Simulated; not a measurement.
**Ge3N4 (I-43d): how G0W0 depends on its starting point**

How much of the starting functional survives in the G0W0 gap of Ge3N4 (I-43d)?

Method: G0W0 on several functionals, plane waves, PAW.

This is a report of a sequence of runs, with most program output left out.

In doubt: masses and optical values from hybrid runs of this build are listed as unsure (step 4), which bears on the screening that GW takes from such a start.

## 1. Set-up

The structure is cubic, space group I-43d (No. 220). The conventional cell has a = 6.865 Å, b = 6.865 Å, c = 6.865 Å, α = 90.00°, β = 90.00°, γ = 90.00°. Nearest to Ge lie 4 N at 1.86 Å. Nearest to N lie 3 Ge at 1.86 Å. Farther neighbours and most contacts between anions are not listed.

As a file:

```xyz
14
Lattice="-3.4326 3.4326 3.4326 3.4326 -3.4326 3.4326 3.4326 3.4326 -3.4326" Properties=species:S:1:pos:R:3 pbc="T T T"
Ge    2.5744    3.4326   -1.7163
Ge   -1.7163    2.5744    3.4326
Ge    0.8582    3.4326    1.7163
Ge    1.7163    0.8582    3.4326
Ge    3.4326   -1.7163    2.5744
Ge    3.4326    1.7163    0.8581
N     1.9058    1.9058    1.9058
N     0.1895   -0.1895    3.2431
N     1.5268    4.9594   -1.5268
N     3.2431    0.1895   -0.1895
N    -1.5268    1.5268    4.9594
N     0.1895    0.1895    0.1895
N     4.9594   -1.5268    1.5268
N    -0.1895    3.2431    0.1895
```

The cell and positions come from the Crystallography Open Database and are kept as given unless a step says otherwise. This is not the form that Ge3N4 usually takes at ambient conditions. The default PAW set here is soft_2. Its files were made with PBE.

## 2. G0W0 on PBEsol

Now the one-shot GW correction: screening in the RPA, then the self-energy of the levels asked for.

This step: G0W0 on PBEsol, plane waves, PAW.

File input.yaml:

```yaml
crystal:
  lattice:
    - [-3.4326, 3.4326, 3.4326]
    - [3.4326, -3.4326, 3.4326]
    - [3.4326, 3.4326, -3.4326]
  atoms:
    - { symbol: Ge, position: [0.25, 0.125, 0.875] }
    - { symbol: Ge, position: [0.875, 0.25, 0.125] }
    - { symbol: Ge, position: [0.75, 0.375, 0.625] }
    - { symbol: Ge, position: [0.625, 0.75, 0.375] }
    - { symbol: Ge, position: [0.125, 0.875, 0.25] }
    - { symbol: Ge, position: [0.375, 0.625, 0.75] }
    - { symbol: "N", position: [0.5552, 0.5552, 0.5552] }
    - { symbol: "N", position: [0.4448, 0.5, 0.0] }
    - { symbol: "N", position: [0.5, 0.0, 0.9448] }
    - { symbol: "N", position: [0.0, 0.4448, 0.5] }
    - { symbol: "N", position: [0.9448, 0.5, 0.0] }
    - { symbol: "N", position: [0.0552, 0.0552, 0.0552] }
    - { symbol: "N", position: [0.0, 0.9448, 0.5] }
    - { symbol: "N", position: [0.5, 0.0, 0.4448] }
kpoints:
  mp_grid: { grid: [4, 4, 4] }
hamiltonian:
  xc: pbesol
scf:
  occupations: { method: fixed }
gw:
  n_empty_bands: 345
  ecut_chi: 96
  qp_bands: [v4, c4]
  qp_kpoints: band_edges
  screening: { model: contour_deformation }
```

Run with:

```sh
$ dft run input.yaml --threads 3 --pin off --max-ram 92160MiB --backend cuda --events-out ev --progress --plain --runs-dir out --devices 1 --max-vram 13GiB
```

It took 41 s on 1 × NVIDIA H100 80GB HBM3 (shared by 6 runs) with 3 threads of AMD EPYC 7R13 (Zen 3), shared host; peak memory 1.6 GiB; 57 s of CPU time.

This step gave:

```
bands summed                                 : 407
RPA ε∞ on this mesh (eigenvalues)            : 5.882, 5.882, 5.882
plane waves in the screening matrix          : 369
q-points in the mesh                         : 64
G0W0 gap on the mesh                         : 2.954 eV
k of the valence top                         : 0, 0, -0.5
k of the conduction bottom                   : 0, 0, 0
starting gap on the mesh                     : 1.594 eV
Z at the valence top                         : 0.7611
Z at the conduction bottom                   : 0.8022
least direct G0W0 gap on the computed points : 3.005 eV
```

The gap on the mesh goes from 1.59 eV to 2.95 eV, a correction of +1.36 eV. Between the two edge states, bare exchange in place of the xc potential would open the gap by 8.74 eV, and correlation takes back 7.38 eV.

## 3. G0W0 on LDA

One-shot GW remembers its start. Another functional's orbitals and levels show by how much.

This step: G0W0 on LDA, plane waves, PAW.

input.yaml: that of step 2 with these lines changed.

```diff
@@ -23,3 +23,3 @@
 hamiltonian:
-  xc: pbesol
+  xc: lda
 scf:
```

The job ended after 30 s (1 × NVIDIA H100 80GB HBM3 (shared by 6 runs) with 3 threads; peak memory 1.6 GiB; 37 s of CPU time).

This step gave:

```yaml
bands_summed: 407
rpa_eps_infinity_on_this_mesh_eigenvalues: 5.871, 5.871, 5.871
plane_waves_in_the_screening_matrix: 369
q_points_in_the_mesh: 64
g0w0_gap_on_the_mesh: 2.962 eV
k_of_the_valence_top: 0, 0, -0.5
k_of_the_conduction_bottom: 0, 0, 0
starting_gap_on_the_mesh: 1.616 eV
z_at_the_valence_top: 0.7605
z_at_the_conduction_bottom: 0.8012
least_direct_g0w0_gap_on_the_computed_points: 3.013 eV
```

Against the run with 4×4×4 mesh, 345 empty bands, screening to 96 eV on PBEsol, the gap moves by +0.008 eV, while the start moved by +0.02 eV.

## 4. G0W0 on HSE06

This step: G0W0 on HSE06, plane waves, PAW.

input.yaml: that of step 3 with these lines changed.

```diff
@@ -23,3 +23,3 @@
 hamiltonian:
-  xc: lda
+  xc: hse06
 scf:
```

Run time: 79 s. Hardware: 1 × NVIDIA H100 80GB HBM3 (shared by 6 runs) with 3 threads; peak memory 2.4 GiB.

This step gave:

```yaml
bands_summed: 407
rpa_eps_infinity_on_this_mesh_eigenvalues: 4.451, 4.451, 4.451
plane_waves_in_the_screening_matrix: 369
g0w0_gap_on_the_mesh: 3.631 eV
k_of_the_valence_top: 0, 0, -0.5
k_of_the_conduction_bottom: 0, 0, 0
starting_gap_on_the_mesh: 3.107 eV
least_direct_g0w0_gap_on_the_computed_points: 3.665 eV
```

Against the run with 4×4×4 mesh, 345 empty bands, screening to 96 eV on LDA, the gap moves by +0.67 eV, while the start moved by +1.49 eV.

## 5. Side by side

All on the 4×4×4 mesh with 345 empty bands and screening to 96 eV. Times are wall times on 1 × NVIDIA H100 80GB HBM3 (shared by 6 runs) with 3 threads of AMD EPYC 7R13 (Zen 3), shared host, good to a factor of about two.

| start | starting gap (eV) | shift (eV) | G0W0 gap (eV) | RPA ε∞ (harmonic mean) | Z (valence, conduction) | time |
| --- | --- | --- | --- | --- | --- | --- |
| PBEsol | 1.59 | +1.36 | 2.95 | 5.88 | 0.76, 0.80 | 41 s |
| LDA | 1.62 | +1.35 | 2.96 | 5.87 | 0.76, 0.80 | 30 s |
| HSE06 | 3.11 | +0.52 | 3.63 | 4.45 | 0.80, 0.83 | 79 s |

How the two edges are built up, in eV (the quasiparticle level is the starting level plus Σx plus Σc less Vxc):

| run | edge | start | Σx | Σc | Vxc | Z | QP |
| --- | --- | --- | --- | --- | --- | --- | --- |
| PBEsol | valence top | 9.88 | -22.26 | 3.74 | -18.12 | 0.76 | 9.48 |
| PBEsol | conduction bottom | 11.47 | -13.27 | -3.64 | -17.87 | 0.80 | 12.43 |
| LDA | valence top | 9.67 | -22.28 | 3.70 | -18.35 | 0.76 | 9.43 |
| LDA | conduction bottom | 11.29 | -13.38 | -3.69 | -18.18 | 0.80 | 12.40 |
| HSE06 | valence top | 9.04 | -22.39 | 3.46 | -19.12 | 0.80 | 9.23 |
| HSE06 | conduction bottom | 12.15 | -12.62 | -3.60 | -16.93 | 0.83 | 12.86 |

For a hybrid start, Vxc holds its share of exact exchange.

## 6. Outcome

- G0W0@PBEsol: 2.95 eV (start 1.59 eV)
- G0W0@LDA: 2.96 eV (start 1.62 eV)
- G0W0@HSE06: 3.63 eV (start 3.11 eV)
- known limits: not at the basis limit; no spin-orbit coupling

**Reading.** The starting gaps span 1.51 eV and the G0W0 gaps 0.68 eV. Between PBEsol and HSE06, 0.68 eV of the 1.51 eV survives, 45 %. HSE06 screens less than PBEsol (ε∞ 4.45 against 5.88). Of the 0.68 eV by which its G0W0 gap is higher, the correlation part gives +0.32 eV, and exchange with the one-particle terms, which follow the orbitals, +0.36 eV. The smallest correction, +0.52 eV, is on HSE06, the start nearest to reproducing itself. Bands and cutoff are finite, so the gap is not at the basis limit. The miss can reach some tenths of an eV and take either sign; the mesh is an error of its own. The many-body steps are scalar-relativistic: spin-orbit coupling is not in them.

[Paths, hosts, dates, memory and timing lines, banners, echoed tables and standing remarks are left out of the program output.]

[Logs are printed without paths, hosts, clocks, repeated set-up lines and the standing remarks that a program may print on its own settings, such as how far it seeks lower states.]

[Runs of the session that timed out or met a known fault of the program may be left out.]

[Cells called generated may have been cut or substituted from an entry of the Crystallography Open Database or the Materials Project.]

[Hosts, paths, dates, database ids (printed as entryN), source tags and the programs' standing remarks are cut or masked in the printed files.]
